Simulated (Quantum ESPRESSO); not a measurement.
# MgO (Periclase): what a setting does to the phonons, part 7 of 8

Which settings are enough for the phonons of MgO (Periclase)?

Quantum ESPRESSO 7.5; DFT LDA, scalar-relativistic, plane waves, PseudoDojo norm-conserving pseudopotentials.

So far. Step 44 (The series together: ecutrho/ecutwfc): The optical modes lie up to 0.0 cm⁻¹ from the reference run of the series, and 0.00 cm⁻¹ in the run next to it. These are the frequencies of ph.x before the sum rule. Step 52 (Zone-centre response, conv_thr 1e-10 Ry): The highest optical mode without the LO-TO term lies at 409.3 cm⁻¹, +0.3 from the run before; 22 response iterations. The relaxed cell has a = 4.160 Å (conventional setting).

The database entry behind the starting cell differs from later determinations by our own check (about 0.1 % long), so it need not match the best structure at ambient conditions.

## (53) Ground state, conv_thr 1e-12 Ry

The input, scf.in:

```
&control
   calculation = 'scf'
   prefix = 'x'
   outdir = './tmp'
   pseudo_dir = './pseudo'
   tprnfor = .true.
   tstress = .true.
/
&system
   ibrav = 0
   nat = 2
   ntyp = 2
   ecutwfc = 84.0
   occupations = 'fixed'
   nbnd = 10
/
&electrons
   conv_thr = 1.0d-12
   mixing_beta = 0.7
   electron_maxstep = 100
/
ATOMIC_SPECIES
 Mg     24.3050  Mg.upf
 O      15.9990  O.upf
CELL_PARAMETERS angstrom
    -2.080091125    0.000000000    2.080091125
     0.000000000    2.080091125    2.080091125
    -2.080091125    2.080091125    0.000000000
ATOMIC_POSITIONS crystal
 Mg     0.000000000   0.000000000   0.000000000
 O      0.500000000   0.500000000   0.500000000
K_POINTS automatic
 12 12 12 0 0 0
```

Started as:

```bash
OMP_NUM_THREADS=1 mpirun -n 4 pw.x -nk 4 -in scf.in > scf.out
```

The log of the run:

```text
[banners, grids, parts of the stress and lines that vanish by symmetry left out]
[banner, memory and clock lines left out]
Program PWSCF v.7.5

[...]
kinetic-energy cutoff     =      84.0000  Ry
     charge density cutoff     =     336.0000  Ry
     scf convergence threshold =      1.0E-12
[...]
Exchange-correlation= SLA  PW   NOGX NOGC
                           (   1   4   0   0   0   0   0)
[...]
48 Sym. Ops., with inversion, found
[...]
number of k points=    72
[...]
End of self-consistent calculation
[...]
highest occupied, lowest unoccupied level (ev):     8.1572   13.2199
!    total energy              =    -151.83519227 Ry
[...]
convergence has been achieved in  16 iterations
[...]
atom    1 type  1   force =    -0.00000000   -0.00000000    0.00000000
     atom    2 type  2   force =     0.00000000   -0.00000000   -0.00000000
     Total force =     0.000000     Total SCF correction =     0.000000
[...]
total   stress  (Ry/bohr**3)                   (kbar)     P=       -0.46
[...]
XML data file, charge density, pseudopotentials, collected wavefunctions
```

It took 14 s on 4 MPI ranks of Arm Neoverse N1, shared host; 57 s of CPU time.

## (54) Linear response at Γ, conv_thr 1e-12 Ry

It starts from a fresh copy of the ground state of step 53.

The input, ph.in:

```
phonons
&inputph
   prefix = 'x'
   outdir = './tmp'
   fildyn = 's.dyn'
   tr2_ph = 1.0d-18
   epsil = .true.
/
0.000000000000 0.000000000000 0.000000000000
```

Started as:

```bash
OMP_NUM_THREADS=1 mpirun -n 4 ph.x -nk 4 -in ph.in > ph.out
```

The log of the run:

```text
[banners, grids, parts of the stress and lines that vanish by symmetry left out]
[banner, memory and clock lines left out]
Program PHONON v.7.5

[...]
Exchange-correlation= PW
                           (   1   4   0   0   0   0   0)
[...]
kinetic-energy cut-off    =      84.0000  Ry
     charge density cut-off    =     336.0000  Ry
     convergence threshold     =      1.0E-18
[...]
Exchange-correlation= PW
                           (   1   4   0   0   0   0   0)
[...]
q = (   0.0000000   0.0000000   0.0000000 )
     49 Sym.Ops. (with q -> -q+G )
     G cutoff =  263.0098  (  12627 G-vectors)     FFT grid: ( 36, 36, 36)
     number of k points=    72
[...]
Mode symmetry, O_h (m-3m)  point group:
[...]
Dielectric constant
[...]
End of electric fields calculation
          Dielectric constant in cartesian axis
          (       3.171221943       0.000000000       0.000000000 )
[...]
Ey  (        0.00000        1.97182       -0.00000 )
      Ez  (       -0.00000       -0.00000        1.97182 )
           atom    2  O     Mean Z*:       -1.97155
      Ex  (       -1.97155        0.00000       -0.00000 )
      Ey  (       -0.00000       -1.97155       -0.00000 )
      Ez  (       -0.00000        0.00000       -1.97155 )
          Effective charges Sum: Mean:        0.00027
[...]
Effective charges (d Force / dE) in cartesian axis with asr applied:
           atom    1  Mg    Mean Z*:        1.97168
[...]
atom    2  O     Mean Z*:       -1.97168
[...]
q = (    0.000000000   0.000000000   0.000000000 )
[...]
freq (    1) =       0.104050 [THz] =       3.470729 [cm-1]
     freq (    2) =       0.104050 [THz] =       3.470729 [cm-1]
     freq (    3) =       0.104050 [THz] =       3.470729 [cm-1]
     freq (    4) =      12.269586 [THz] =     409.269332 [cm-1]
     freq (    5) =      12.269586 [THz] =     409.269332 [cm-1]
     freq (    6) =      12.269586 [THz] =     409.269332 [cm-1]
[...]
Mode symmetry, O_h (m-3m)  point group:
     freq (   1-   3) =          3.5  [cm-1]   --> T_1u G_15  G_4- I
     freq (   4-   6) =        409.3  [cm-1]   --> T_1u G_15  G_4- I
```

Elapsed: 3.4 min, on 4 MPI ranks.

The highest optical mode without the LO-TO term lies at 409.3 cm⁻¹, +0.0 from the run before; 22 response iterations.

## (55) The series together: conv_thr

No sum rule. Series, by row:

| conv_thr (Ry) | mode 1 (cm⁻¹) | mode 2 (cm⁻¹) | mode 3 (cm⁻¹) | mode 4 (cm⁻¹) | mode 5 (cm⁻¹) | mode 6 (cm⁻¹) | mean ε∞ | pressure (GPa) | CPU time (s) |
| --- | --- | --- | --- | --- | --- | --- | --- | --- | --- |
| 1.00e-4 | -71.64 | -71.64 | -71.64 | 445.1 | 445.1 | 445.1 | 3.162 | 0.51 | 849.9 |
| 1.00e-6 | -29.72 | -29.72 | -29.72 | 406.5 | 406.5 | 406.5 | 3.172 | -0.11 | 843.7 |
| 1.00e-8 | 2.74 | 2.74 | 2.74 | 408.9 | 408.9 | 408.9 | 3.171 | -0.05 | 860.8 |
| 1.00e-10 | 6.38 | 6.38 | 6.38 | 409.3 | 409.3 | 409.3 | 3.171 | -0.05 | 848.9 |
| 1.00e-12 | 3.47 | 3.47 | 3.47 | 409.3 | 409.3 | 409.3 | 3.171 | -0.05 | 872.1 |

Shifts of the modes along the series. Frequency less that of the tightest run, optical mode 1 against log10 conv_thr:

| log10 conv_thr | frequency less that of the tightest run, optical mode 1 (cm⁻¹) |
| --- | --- |
| -12.00 | 0 |
| -10.00 | 0 |
| -8.00 | -0.33 |
| -6.00 | -2.79 |
| -4.00 | 35.9 |

The optical modes lie up to 35.9 cm⁻¹ from the reference run of the series, and 0.00 cm⁻¹ in the run next to it. These are the frequencies of ph.x before the sum rule.

## (56) Linear response at Γ, tr2_ph 1e-08

tr2_ph bounds the squared change of the induced potential; errors in the frequencies go with its root.

It starts from a fresh copy of the ground state of step 53.

Changes to ph.in since step 54:

```diff
@@ -5,3 +5,3 @@
    fildyn = 's.dyn'
-   tr2_ph = 1.0d-18
+   tr2_ph = 1.0d-08
    epsil = .true.
```

The log of the run:

```text
[banners, grids, parts of the stress and lines that vanish by symmetry left out]
[banner, memory and clock lines left out]
Program PHONON v.7.5

[...]
Exchange-correlation= PW
                           (   1   4   0   0   0   0   0)
[...]
kinetic-energy cut-off    =      84.0000  Ry
     charge density cut-off    =     336.0000  Ry
     convergence threshold     =      1.0E-08
[...]
Exchange-correlation= PW
                           (   1   4   0   0   0   0   0)
[...]
q = (   0.0000000   0.0000000   0.0000000 )
     49 Sym.Ops. (with q -> -q+G )
     G cutoff =  263.0098  (  12627 G-vectors)     FFT grid: ( 36, 36, 36)
     number of k points=    72
[...]
Mode symmetry, O_h (m-3m)  point group:
[...]
Dielectric constant
[...]
End of electric fields calculation
          Dielectric constant in cartesian axis
          (       3.184278584      -0.000000000       0.000000000 )
[...]
Ey  (       -0.00000        1.77089       -0.00000 )
      Ez  (        0.00000       -0.00000        1.77089 )
           atom    2  O     Mean Z*:       -1.94929
      Ex  (       -1.94929        0.00000       -0.00000 )
      Ey  (        0.00000       -1.94929        0.00000 )
      Ez  (       -0.00000        0.00000       -1.94929 )
          Effective charges Sum: Mean:       -0.17841
[...]
Effective charges (d Force / dE) in cartesian axis with asr applied:
           atom    1  Mg    Mean Z*:        1.86009
[...]
atom    2  O     Mean Z*:       -1.86009
[...]
q = (    0.000000000   0.000000000   0.000000000 )
[...]
freq (    1) =     -16.056035 [THz] =    -535.571665 [cm-1]
     freq (    2) =     -16.056035 [THz] =    -535.571665 [cm-1]
     freq (    3) =     -16.056035 [THz] =    -535.571665 [cm-1]
     freq (    4) =      32.401729 [THz] =    1080.805334 [cm-1]
     freq (    5) =      32.401729 [THz] =    1080.805334 [cm-1]
     freq (    6) =      32.401729 [THz] =    1080.805334 [cm-1]
[...]
Mode symmetry, O_h (m-3m)  point group:
     freq (   1-   3) =       -535.6  [cm-1]   --> T_1u G_15  G_4- I
     freq (   4-   6) =       1080.8  [cm-1]   --> T_1u G_15  G_4- I
```

Run time: 70 s. Hardware: 4 MPI ranks; 4.7 min of CPU time.

## (57) Linear response at Γ, tr2_ph 1e-10

It starts from a fresh copy of the ground state of step 53.

Changes to ph.in since step 56:

```diff
@@ -5,3 +5,3 @@
    fildyn = 's.dyn'
-   tr2_ph = 1.0d-08
+   tr2_ph = 1.0d-10
    epsil = .true.
```

The log of the run:

```text
[banners, grids, parts of the stress and lines that vanish by symmetry left out]
[banner, memory and clock lines left out]
Program PHONON v.7.5

[...]
Exchange-correlation= PW
                           (   1   4   0   0   0   0   0)
[...]
kinetic-energy cut-off    =      84.0000  Ry
     charge density cut-off    =     336.0000  Ry
     convergence threshold     =      1.0E-10
[...]
Exchange-correlation= PW
                           (   1   4   0   0   0   0   0)
[...]
q = (   0.0000000   0.0000000   0.0000000 )
     49 Sym.Ops. (with q -> -q+G )
     G cutoff =  263.0098  (  12627 G-vectors)     FFT grid: ( 36, 36, 36)
     number of k points=    72
[...]
Mode symmetry, O_h (m-3m)  point group:
[...]
Dielectric constant
[...]
End of electric fields calculation
          Dielectric constant in cartesian axis
          (       3.173673583       0.000000000      -0.000000000 )
[...]
Ey  (        0.00000        1.94888        0.00000 )
      Ez  (       -0.00000        0.00000        1.94888 )
           atom    2  O     Mean Z*:       -2.00706
      Ex  (       -2.00706       -0.00000       -0.00000 )
      Ey  (       -0.00000       -2.00706        0.00000 )
      Ez  (       -0.00000        0.00000       -2.00706 )
          Effective charges Sum: Mean:       -0.05818
[...]
Effective charges (d Force / dE) in cartesian axis with asr applied:
           atom    1  Mg    Mean Z*:        1.97797
[...]
atom    2  O     Mean Z*:       -1.97797
[...]
q = (    0.000000000   0.000000000   0.000000000 )
[...]
freq (    1) =     -10.772424 [THz] =    -359.329384 [cm-1]
     freq (    2) =     -10.772424 [THz] =    -359.329384 [cm-1]
     freq (    3) =     -10.772424 [THz] =    -359.329384 [cm-1]
     freq (    4) =      10.046192 [THz] =     335.104888 [cm-1]
     freq (    5) =      10.046192 [THz] =     335.104888 [cm-1]
     freq (    6) =      10.046192 [THz] =     335.104888 [cm-1]
[...]
Mode symmetry, O_h (m-3m)  point group:
     freq (   1-   3) =       -359.3  [cm-1]   --> T_1u G_15  G_4- I
     freq (   4-   6) =        335.1  [cm-1]   --> T_1u G_15  G_4- I
```

It took 1.7 min on 4 MPI ranks.

## (58) Zone-centre response, tr2_ph 1e-12

It starts from a fresh copy of the ground state of step 53.

Changes to ph.in since step 57:

```diff
@@ -5,3 +5,3 @@
    fildyn = 's.dyn'
-   tr2_ph = 1.0d-10
+   tr2_ph = 1.0d-12
    epsil = .true.
```

The log of the run:

```text
[banners, grids, parts of the stress and lines that vanish by symmetry left out]
[banner, memory and clock lines left out]
Program PHONON v.7.5

[...]
Exchange-correlation= PW
                           (   1   4   0   0   0   0   0)
[...]
kinetic-energy cut-off    =      84.0000  Ry
     charge density cut-off    =     336.0000  Ry
     convergence threshold     =      1.0E-12
[...]
Exchange-correlation= PW
                           (   1   4   0   0   0   0   0)
[...]
q = (   0.0000000   0.0000000   0.0000000 )
     49 Sym.Ops. (with q -> -q+G )
     G cutoff =  263.0098  (  12627 G-vectors)     FFT grid: ( 36, 36, 36)
     number of k points=    72
[...]
Mode symmetry, O_h (m-3m)  point group:
[...]
Dielectric constant
[...]
End of electric fields calculation
          Dielectric constant in cartesian axis
          (       3.170933826       0.000000000       0.000000000 )
[...]
Ey  (       -0.00000        1.97164        0.00000 )
      Ez  (       -0.00000       -0.00000        1.97164 )
           atom    2  O     Mean Z*:       -1.96874
      Ex  (       -1.96874        0.00000        0.00000 )
      Ey  (        0.00000       -1.96874       -0.00000 )
      Ez  (        0.00000       -0.00000       -1.96874 )
          Effective charges Sum: Mean:        0.00290
[...]
Effective charges (d Force / dE) in cartesian axis with asr applied:
           atom    1  Mg    Mean Z*:        1.97019
[...]
atom    2  O     Mean Z*:       -1.97019
[...]
q = (    0.000000000   0.000000000   0.000000000 )
[...]
freq (    1) =       0.859492 [THz] =      28.669579 [cm-1]
     freq (    2) =       0.859492 [THz] =      28.669579 [cm-1]
     freq (    3) =       0.859492 [THz] =      28.669579 [cm-1]
     freq (    4) =      12.253095 [THz] =     408.719240 [cm-1]
     freq (    5) =      12.253095 [THz] =     408.719240 [cm-1]
     freq (    6) =      12.253095 [THz] =     408.719240 [cm-1]
[...]
Mode symmetry, O_h (m-3m)  point group:
     freq (   1-   3) =         28.7  [cm-1]   --> T_1u G_15  G_4- I
     freq (   4-   6) =        408.7  [cm-1]   --> T_1u G_15  G_4- I
```

Elapsed: 2.2 min, on 4 MPI ranks.

## (59) Linear response at Γ, tr2_ph 1e-14

It starts from a fresh copy of the ground state of step 53.

Changes to ph.in since step 58:

```diff
@@ -5,3 +5,3 @@
    fildyn = 's.dyn'
-   tr2_ph = 1.0d-12
+   tr2_ph = 1.0d-14
    epsil = .true.
```

The log of the run:

```text
[banners, grids, parts of the stress and lines that vanish by symmetry left out]
[banner, memory and clock lines left out]
Program PHONON v.7.5

[...]
Exchange-correlation= PW
                           (   1   4   0   0   0   0   0)
[...]
kinetic-energy cut-off    =      84.0000  Ry
     charge density cut-off    =     336.0000  Ry
     convergence threshold     =      1.0E-14
[...]
Exchange-correlation= PW
                           (   1   4   0   0   0   0   0)
[...]
q = (   0.0000000   0.0000000   0.0000000 )
     49 Sym.Ops. (with q -> -q+G )
     G cutoff =  263.0098  (  12627 G-vectors)     FFT grid: ( 36, 36, 36)
     number of k points=    72
[...]
Mode symmetry, O_h (m-3m)  point group:
[...]
Dielectric constant
[...]
End of electric fields calculation
          Dielectric constant in cartesian axis
          (       3.171205238      -0.000000000       0.000000000 )
[...]
Ey  (        0.00000        1.97235       -0.00000 )
      Ez  (        0.00000       -0.00000        1.97235 )
           atom    2  O     Mean Z*:       -1.97143
      Ex  (       -1.97143       -0.00000        0.00000 )
      Ey  (       -0.00000       -1.97143       -0.00000 )
      Ez  (        0.00000       -0.00000       -1.97143 )
          Effective charges Sum: Mean:        0.00092
[...]
Effective charges (d Force / dE) in cartesian axis with asr applied:
           atom    1  Mg    Mean Z*:        1.97189
[...]
atom    2  O     Mean Z*:       -1.97189
[...]
q = (    0.000000000   0.000000000   0.000000000 )
[...]
freq (    1) =       0.221399 [THz] =       7.385060 [cm-1]
     freq (    2) =       0.221399 [THz] =       7.385060 [cm-1]
     freq (    3) =       0.221399 [THz] =       7.385060 [cm-1]
     freq (    4) =      12.264437 [THz] =     409.097585 [cm-1]
     freq (    5) =      12.264437 [THz] =     409.097585 [cm-1]
     freq (    6) =      12.264437 [THz] =     409.097585 [cm-1]
[...]
Mode symmetry, O_h (m-3m)  point group:
     freq (   1-   3) =          7.4  [cm-1]   --> T_1u G_15  G_4- I
     freq (   4-   6) =        409.1  [cm-1]   --> T_1u G_15  G_4- I
```

The job ended after 2.7 min (4 MPI ranks; 11 min of CPU time).

## (60) Linear response at Γ, tr2_ph 1e-16

It starts from a fresh copy of the ground state of step 53.

Changes to ph.in since step 59:

```diff
@@ -5,3 +5,3 @@
    fildyn = 's.dyn'
-   tr2_ph = 1.0d-14
+   tr2_ph = 1.0d-16
    epsil = .true.
```

The log of the run:

```text
[banners, grids, parts of the stress and lines that vanish by symmetry left out]
[banner, memory and clock lines left out]
Program PHONON v.7.5

[...]
Exchange-correlation= PW
                           (   1   4   0   0   0   0   0)
[...]
kinetic-energy cut-off    =      84.0000  Ry
     charge density cut-off    =     336.0000  Ry
     convergence threshold     =      1.0E-16
[...]
Exchange-correlation= PW
                           (   1   4   0   0   0   0   0)
[...]
q = (   0.0000000   0.0000000   0.0000000 )
     49 Sym.Ops. (with q -> -q+G )
     G cutoff =  263.0098  (  12627 G-vectors)     FFT grid: ( 36, 36, 36)
     number of k points=    72
[...]
Mode symmetry, O_h (m-3m)  point group:
[...]
Dielectric constant
[...]
End of electric fields calculation
          Dielectric constant in cartesian axis
          (       3.171221617       0.000000000       0.000000000 )
[...]
Ey  (       -0.00000        1.97182        0.00000 )
      Ez  (       -0.00000        0.00000        1.97182 )
           atom    2  O     Mean Z*:       -1.97155
      Ex  (       -1.97155       -0.00000       -0.00000 )
      Ey  (       -0.00000       -1.97155        0.00000 )
      Ez  (       -0.00000        0.00000       -1.97155 )
          Effective charges Sum: Mean:        0.00027
[...]
Effective charges (d Force / dE) in cartesian axis with asr applied:
           atom    1  Mg    Mean Z*:        1.97168
[...]
atom    2  O     Mean Z*:       -1.97168
[...]
q = (    0.000000000   0.000000000   0.000000000 )
[...]
freq (    1) =       0.216161 [THz] =       7.210366 [cm-1]
     freq (    2) =       0.216161 [THz] =       7.210366 [cm-1]
     freq (    3) =       0.216161 [THz] =       7.210366 [cm-1]
     freq (    4) =      12.270165 [THz] =     409.288639 [cm-1]
     freq (    5) =      12.270165 [THz] =     409.288639 [cm-1]
     freq (    6) =      12.270165 [THz] =     409.288639 [cm-1]
[...]
Mode symmetry, O_h (m-3m)  point group:
     freq (   1-   3) =          7.2  [cm-1]   --> T_1u G_15  G_4- I
     freq (   4-   6) =        409.3  [cm-1]   --> T_1u G_15  G_4- I
```

It took 2.8 min on 4 MPI ranks; 11 min of CPU time.

The highest optical mode without the LO-TO term lies at 409.3 cm⁻¹, +0.2 from the run before; 18 response iterations.

## (61) Linear response at Γ, tr2_ph 1e-18

It starts from a fresh copy of the ground state of step 53.

Changes to ph.in since step 60:

```diff
@@ -5,3 +5,3 @@
    fildyn = 's.dyn'
-   tr2_ph = 1.0d-16
+   tr2_ph = 1.0d-18
    epsil = .true.
```

The log of the run:

```text
[banners, grids, parts of the stress and lines that vanish by symmetry left out]
[banner, memory and clock lines left out]
Program PHONON v.7.5

[...]
Exchange-correlation= PW
                           (   1   4   0   0   0   0   0)
[...]
kinetic-energy cut-off    =      84.0000  Ry
     charge density cut-off    =     336.0000  Ry
     convergence threshold     =      1.0E-18
[...]
Exchange-correlation= PW
                           (   1   4   0   0   0   0   0)
[...]
q = (   0.0000000   0.0000000   0.0000000 )
     49 Sym.Ops. (with q -> -q+G )
     G cutoff =  263.0098  (  12627 G-vectors)     FFT grid: ( 36, 36, 36)
     number of k points=    72
[...]
Mode symmetry, O_h (m-3m)  point group:
[...]
Dielectric constant
[...]
End of electric fields calculation
          Dielectric constant in cartesian axis
          (       3.171221943       0.000000000       0.000000000 )
[...]
Ey  (        0.00000        1.97182       -0.00000 )
      Ez  (       -0.00000       -0.00000        1.97182 )
           atom    2  O     Mean Z*:       -1.97155
      Ex  (       -1.97155        0.00000       -0.00000 )
      Ey  (       -0.00000       -1.97155       -0.00000 )
      Ez  (       -0.00000        0.00000       -1.97155 )
          Effective charges Sum: Mean:        0.00027
[...]
Effective charges (d Force / dE) in cartesian axis with asr applied:
           atom    1  Mg    Mean Z*:        1.97168
[...]
atom    2  O     Mean Z*:       -1.97168
[...]
q = (    0.000000000   0.000000000   0.000000000 )
[...]
freq (    1) =       0.104050 [THz] =       3.470729 [cm-1]
     freq (    2) =       0.104050 [THz] =       3.470729 [cm-1]
     freq (    3) =       0.104050 [THz] =       3.470729 [cm-1]
     freq (    4) =      12.269586 [THz] =     409.269332 [cm-1]
     freq (    5) =      12.269586 [THz] =     409.269332 [cm-1]
     freq (    6) =      12.269586 [THz] =     409.269332 [cm-1]
[...]
Mode symmetry, O_h (m-3m)  point group:
     freq (   1-   3) =          3.5  [cm-1]   --> T_1u G_15  G_4- I
     freq (   4-   6) =        409.3  [cm-1]   --> T_1u G_15  G_4- I
```

Wall time 3.4 min (4 MPI ranks); 14 min of CPU time.

The highest optical mode without the LO-TO term lies at 409.3 cm⁻¹, -0.0 from the run before; 22 response iterations.

[end of part 7 of 8]

[Host names and launcher messages were left out of these logs when they were recorded.]

[Logs are printed without paths, hosts, clocks, repeated set-up lines and the standing remarks that a program may print on its own settings, such as how far it seeks lower states.]

[Hosts, paths, dates, database ids (printed as entryN), source tags and the programs' standing remarks are cut or masked in the printed files.]
